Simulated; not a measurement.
# S_i (6-fold void) (0) in a 56-atom cell of SrAl2S4 (Cccm), part 2 of 2

How does the lattice of SrAl2S4 (Cccm) respond to S_i (6-fold void) at charge 0, and which states lie at the filling edge? The model is a cell of 56 host atoms with 1 S put in.

Plane-wave PAW DFT, PBEsol; relaxation and single points of a defect supercell.

So far. Step 2 (Relaxation, PBEsol): Among the atoms that came to bonding distance: S45–S57 2.09 Å (from 3.04).

### Step 3. Levels and charges at this geometry

Level of this step: plane-wave PAW DFT, PBEsol; single point of a neutral defect supercell on the structure relaxed with PBEsol.

The relaxed structure is kept and the sampling changed to a 2×2×2 shifted mesh. This run also reports how far each state near the gap is spread.

The sampling is now a 2×2×2 shifted mesh.

Input file q0.point/input.yaml:

```yaml
crystal:
  checkpoint: "../q0.relax.run"
  host: checkpoint
basis:
  ecutwfc: 420
  xc_grid: 2
hamiltonian:
  xc: pbesol
kpoints:
  mp_grid: { grid: [2, 2, 2], shift: [0.5, 0.5, 0.5] }
scf:
  occupations: { method: fermi_dirac, width: 0.01 }
  max_iter: 100
output:
  forces: true
  eigenvalues: true
  charged_corrections:
    epsilon: [5.15, 4.65, 4.64]
    static_epsilon: [9.32, 8.46, 7.92]
    defect_position: [0.110877, 0.110877, 0.889123]
  eigenstates: { localisation: true }
  populations: true
  band_densities: [{ bands: [v1, v1] }, { bands: [c1, c1] }]
  write_density: true
  write_potential: true
  volumetric_format: npy
  elf: true
checkpoint:
  read: "../q0.relax.run"
  write: "../q0.point.run"
  compress: false
  write_wavefunctions: false
  write_every: 100000
```

On the command line:

```sh
$ dft run input.yaml --threads 4 --pin off --max-ram 7536MiB --backend cpu --events-out ev --progress --plain --runs-dir out
```

Numbers of over 12 decimals in the logs are rounded to 6 here.

Log:

```text
[...]
crystal.checkpoint: the structure is that of <dir>, a `relax` run, at its step 33: its result, under pbesol at a charge of 0 e; 57 atoms read, 0 with a starting moment; crystal.structure_sha256 for this input is
[...]
Crystal: 57 atoms, lattice volume = 1277.713 Å³
Basis set: ecut = 420 eV, 24919 PW (Γ), exchange–correlation on 200×162×160 points (8 copies of the dense FFT grid, shifted against one another)
Bands: 220, of which v1, the nominal top of the filled ones, is band 163 counted from 1 (162 counted from 0)
Symmetry: 1 space group operations
[...]
k-points: 4 of 8 (time reversal used)
[...]
Stability of the state it starts from, as read at its close in the unpolarized treatment: not read negative (Ritz values of 1 − χ₀K, real part plus size of imaginary part, from 1.1 to 1.4, by its mixing steps under no symmetry)
[...]
iter 1 solved again at ethr=6.02e-7 eV; its pass at ethr=3.10e-3 eV (dr2=1.96e-3 eV) is discarded
[...]
SCF iter   6: F=-65613.519965 eV  HF=-65613.519965 eV  |F-HF|=1.94e-8  |Δ(HF+E_count)|=   1.60e-7  Δρ=9.37e-7  dr2=2.81e-8  ethr=3.07e-11  ⟨swp⟩=13.5  Hψ=6899  notcnv=0
SCF 1 converged in 6 iterations: F = -65613.519965 eV  dr2 = 2.81e-8
[...]
SCF converged after 6 iterations
Free energy (F): -65613.519965 eV
[...]
Internal energy: -65613.519965 eV  (E = F + TS)
E sigma→0 (E₀):  -65613.519965 eV
Fermi energy:    6.506412 eV
[...]
--- Forces (eV/Å), atoms counted from 1 ---
  atom   1  Sr     0.00327017     0.00039364    -0.00823046
  atom   2  Sr    -0.00279522    -0.00780055    -0.00369585
  atom   3  Sr    -0.00443683    -0.01575206    -0.01073482
  [... 5 atoms left out ...]
  atom   9  Al     0.01662269    -0.00283096    -0.00681009
  [... 17 atoms left out ...]
  atom  27  S      0.01276132    -0.00834750     0.00295315
  [... 2 atoms left out ...]
  atom  30  S     -0.02633920    -0.00489262    -0.00778238
  [... 7 atoms left out ...]
  atom  38  S     -0.02774673     0.00664862     0.00830035
  [... 3 atoms left out ...]
  atom  42  S     -0.01484501     0.01847978     0.00642548
  [... 1 atom left out ...]
  atom  44  S     -0.02688703     0.00809147     0.00124955
  [... 1 atom left out ...]
  atom  46  S      0.02704480     0.00891604     0.01649207
  [... 10 atoms left out ...]
  atom  57  S      0.02781669    -0.01722487    -0.00155725
  max |Σ_I F_I| component: 2.96e-5 eV/Å
--- Band table (eV) ---
[...]
[... further k-points left out ...]
--- Löwdin populations: 57 sites ---
  site symbol       q [e]
     0     Sr      8.3341
     1     Sr      8.3235
     2     Sr      8.3351
  [... 5 atoms left out ...]
     8     Al      2.4519
  [... 17 atoms left out ...]
    26      S      6.5635
  [... 2 atoms left out ...]
    29      S      6.5698
  [... 7 atoms left out ...]
    37      S      6.5675
  [... 3 atoms left out ...]
    41      S      6.5554
  [... 1 atom left out ...]
    43      S      6.5637
  [... 1 atom left out ...]
    45      S      6.5655
  [... 10 atoms left out ...]
    56      S      6.2368
  spilling = 0.012542 (of n_electrons = 326.000000)
--- Band densities, each state counted as filled ---
  window                                       electrons  max residual (eV)  cut levels
  bands: [v1, v1]                               2.000000             3.4e-9           0
  bands: [c1, c1]                               2.000000             2.9e-4           0
```

Wall time 78 s (4 threads of Arm Neoverse V1, shared host); peak memory 4.9 GiB.

In the SCF lines HF is the Harris–Foulkes energy and dr2 the Hartree energy of the density residual, in eV; the loop may stop once dr2 is under the threshold and the program's other checks hold. Hψ counts applications of the Hamiltonian.

Under PBEsol at a 2×2×2 shifted mesh the largest force component on this structure is 0.04 eV/Å.

States next to the filling edge at the first k-point, on the run's own zero (eigenstates.tsv). The participation number counts the atoms that a state is spread over, of 57; bands count from 0.

```csv
spin,band,energy (eV),occupation,participation,largest share on,share
both,157,4.385,2.00,28.3,S48,0.07
both,158,4.424,2.00,30.4,S54,0.07
both,159,4.444,2.00,29.6,S46,0.07
both,160,4.478,2.00,24.6,S38,0.06
both,161,4.822,2.00,8.9,S57,0.24
both,162,5.071,2.00,6.0,S45,0.30
both,163,7.926,0.00,4.5,S57,0.33
both,164,8.570,0.00,45.1,Sr6,0.05
both,165,8.656,0.00,46.1,Al15,0.04
both,166,8.696,0.00,41.5,Al23,0.05
both,167,8.789,0.00,51.3,Al22,0.03
```

Under PBEsol at the first k-point of a 2×2×2 shifted mesh, the highest filled state is spread over 6 of 57 atoms, and the lowest empty one, 2.86 eV above it, is spread over 5 of 57 atoms.

Löwdin populations of the atoms near the centre, and their excess over far atoms of the same element, which can also hold differences between inequivalent host sites (the log counts sites from 0):

```csv
atom,distance from the centre (Å),electrons,excess
S57,1.99,6.237,-0.332
S27,2.96,6.563,-0.005
Sr2,3.02,8.324,-0.001
S30,3.04,6.570,0.001
Sr3,3.05,8.335,0.011
S46,3.11,6.566,-0.003
S44,3.28,6.564,-0.005
Al9,3.30,2.452,-0.005
```

Smooth density of the highest filled band in the ac plane at fractional y = 0.111, through the centre, with atoms of Sr and Al and S within 0.45 Å of it.

Values in Å⁻³, 13 rows by 16 columns, each cell a mean:
```
0.00 0.00 0.00 0.00 0.00 0.00 0.00 0.00 0.00 0.00 0.00 0.00 0.00 0.00 0.00 0.00
0.00 0.00 0.00 0.00 0.00 0.00 0.00 0.00 0.00 0.00 0.00 0.00 0.00 0.00 0.00 0.00
0.00 0.00 0.00 0.00 0.00 0.00 0.00 0.00 0.00 0.00 0.00 0.00 0.00 0.00 0.00 0.00
0.00 0.00 0.00 0.00 0.00 0.00 0.00 0.00 0.00 0.00 0.00 0.00 0.00 0.00 0.00 0.00
0.00 0.00 0.00 0.00 0.00 0.00 0.00 0.00 0.00 0.00 0.00 0.00 0.00 0.00 0.00 0.00
0.00 0.00 0.00 0.00 0.00 0.00 0.00 0.00 0.00 0.00 0.00 0.00 0.00 0.00 0.00 0.00
0.00 0.00 0.00 0.00 0.00 0.00 0.00 0.00 0.00 0.00 0.00 0.00 0.00 0.00 0.00 0.00
0.00 0.00 0.00 0.00 0.00 0.00 0.00 0.00 0.00 0.00 0.00 0.00 0.00 0.00 0.00 0.00
0.03 0.00 0.00 0.00 0.00 0.00 0.00 0.00 0.00 0.00 0.00 0.00 0.00 0.00 0.00 0.01
0.04 0.02 0.00 0.00 0.00 0.00 0.00 0.00 0.00 0.00 0.00 0.00 0.00 0.00 0.00 0.00
0.03 0.01 0.00 0.00 0.00 0.00 0.00 0.00 0.00 0.00 0.00 0.00 0.00 0.00 0.00 0.02
0.14 0.05 0.01 0.00 0.00 0.00 0.00 0.00 0.00 0.00 0.00 0.00 0.00 0.00 0.01 0.01
0.04 0.05 0.02 0.00 0.00 0.00 0.00 0.00 0.00 0.00 0.00 0.00 0.00 0.00 0.01 0.00
```
Columns run along a (14.7 Å), rows up along c (11.9 Å). Atoms in or near the plane, at fractional coordinates: Sr at (0.62, 0.37), Sr at (0.62, 0.88), Al at (0.88, 0.40), Al at (0.88, 0.87), Al at (0.37, 0.36), Al at (0.37, 0.86), S at (0.34, 0.07), S at (0.34, 0.57), S at (0.08, 0.25), S at (0.08, 0.66), S at (0.58, 0.16), S at (0.58, 0.66), S at (0.10, 0.07).

Smooth density of the lowest empty band in the ac plane at fractional y = 0.111, through the centre, with atoms of Sr and Al and S within 0.45 Å of it.

Ten even steps from '0' (0.00 Å⁻³) to '9' (0.22 Å⁻³), each cell a mean:
```
01245300000000000000000000000000000000000
00112210000000000000000000000000000000000
00000110000000000000000000000000000000000
00000000000000000000000000000000000000000
00000000000000000000000000000000000000000
00000000000000000000000000000000000000000
00000000000000000000000000000000000000000
00000000000000000000000000000000000000000
00000000000000000000000000000000000000000
00000000000000000000000000000000000000000
00000000000000000000000000000000000000000
00000000000000000000000000000000000000000
00000000000000000000000000000000000000000
11100000000000000000000000000000000000001
34321000000000000000000000000000000000001
27963100000000000000000000000000000000000
12895200000000000000000000000000000000001
35211100000000000000000000000000000000001
03786200000000000000000000000000000000000
11137620000000000000000000000000000000000
14641110000000000000000000000000000000000
01389400000000000000000000000000000000000
12323530000000000000000000000000000000000
12574110000000000000000000000000000000000
```
Columns run along a (14.7 Å), rows up along c (11.9 Å). Atoms in or near the plane, at fractional coordinates: Sr at (0.62, 0.37), Sr at (0.62, 0.88), Al at (0.88, 0.40), Al at (0.88, 0.87), Al at (0.37, 0.36), Al at (0.37, 0.86), S at (0.34, 0.07), S at (0.34, 0.57), S at (0.08, 0.25), S at (0.08, 0.66), S at (0.58, 0.16), S at (0.58, 0.66), S at (0.10, 0.07).

Valence density in the ac plane at fractional y = 0.111, through the centre, with atoms of Sr and Al and S within 0.45 Å of it. It is the smooth field of the valence electrons, not physical close to the nuclei.

Ten even steps from '0' (0.0 e/Å³) to '9' (2.6 e/Å³), each cell a mean:
```
00001110000000122210001232000000000111100
00000000000000001100002588520000000000000
00000000000000000000001498972000000000000
00000000000000000000000148996100000000000
10000000000000000001100002565200000000011
22100000000000000011222100011100000000012
34321000000000000001244321000000000000002
34333100000000000000133233100001111000001
12334310000122210000013334210000233210000
00233210000023432100001233210000123331000
00001100000012434210000011100000012332100
00000000000001234320000000000000001221100
00000000000000122210001121000000000111000
00000000000000001100001477410000000000000
00000000000000000000000389972000000000011
22100000000000000000000148896200000000012
44332000000000000011100002686300000000012
24223200000000000011222100122100000000001
12333310000000000001344321000000000000000
12233210000000000000133232100000110000000
23332110000122210000013333200000122210001
13433210000023432100001233210000123321000
02333320000013434210000011100000013332100
00123321000001234310000000000000001232100
```
Columns run along a (14.7 Å), rows up along c (11.9 Å). Atoms in or near the plane, at fractional coordinates: Sr at (0.62, 0.37), Sr at (0.62, 0.88), Al at (0.88, 0.40), Al at (0.88, 0.87), Al at (0.37, 0.36), Al at (0.37, 0.86), S at (0.34, 0.07), S at (0.34, 0.57), S at (0.08, 0.25), S at (0.08, 0.66), S at (0.58, 0.16), S at (0.58, 0.66), S at (0.10, 0.07).

From the caveats of place-levels on the PBEsol run of this state at a 2×2×2 shifted mesh, each cut to its opening words:

- charge 0: its alignment with the host at atomic sites is doubtful: a part of the defect, S at [0.0784, 0.0963, 0.2533], stands 4.04 Å off the defect's place or the [...]
- charge 0: its displacements don't fall off away from the defect: farther atoms stand 0.094 Å off the host's places

### Step 4. Outcome

* charge: 0
* total moment: none, the run has no spin polarisation
* energy gained in the first finished relaxation of this state as set up: 2.41 eV, from the start as set up
* largest displacement from the places given at the start: 1.99 Å
* neighbours of S57: S 2.09, Al 2.25, Sr 2.95, Al 3.13, S 3.13, S 3.37, S 3.39 Å
* highest filled state at the first k-point: spread over 6 of 57 atoms
* lowest empty state at the first k-point: 2.86 eV above it, spread over 5 of 57 atoms

**Reading.** At charge 0 the cell relaxes by 2.41 eV from its start (a figure that depends in part on that start) in its first finished relaxation; after the last one (PBEsol) atoms stand up to 1.99 Å from the places given at the start; at the first k-point the highest filled state is spread over 6 of 57 atoms and the lowest empty one lies 2.86 eV above it. place-levels (PBEsol) holds charge 0 at 0 μB, and puts (+1/0) at 0.16 eV and (0/−1) at 2.81 eV (no change of the lowest state) above the valence top, with a gap of 3.80 eV. The energy fell by 2.408 eV from the randomly displaced start; against the sites as typed, S57 ends farthest off, by 1.99 Å, once the mean shift is taken out. S57 ends 1.99 Å from where it was put, so the defect's name tells the start alone. Keep in mind: PBEsol makes the gap too small and tends to spread out bound carriers.

[Logs are printed without paths, hosts, clocks, repeated set-up lines and the standing remarks that a program may print on its own settings, such as how far it seeks lower states.]

[Hosts, paths, dates, database ids (printed as entryN), source tags and the programs' standing remarks are cut or masked in the printed files.]

[A defect's name tells the site on which it was built; relaxed atoms can leave that site.]

[For some hosts the program warned that the k-mesh of the response run may be too coarse for force constants and the static dielectric constant; such warnings are not shown here.]
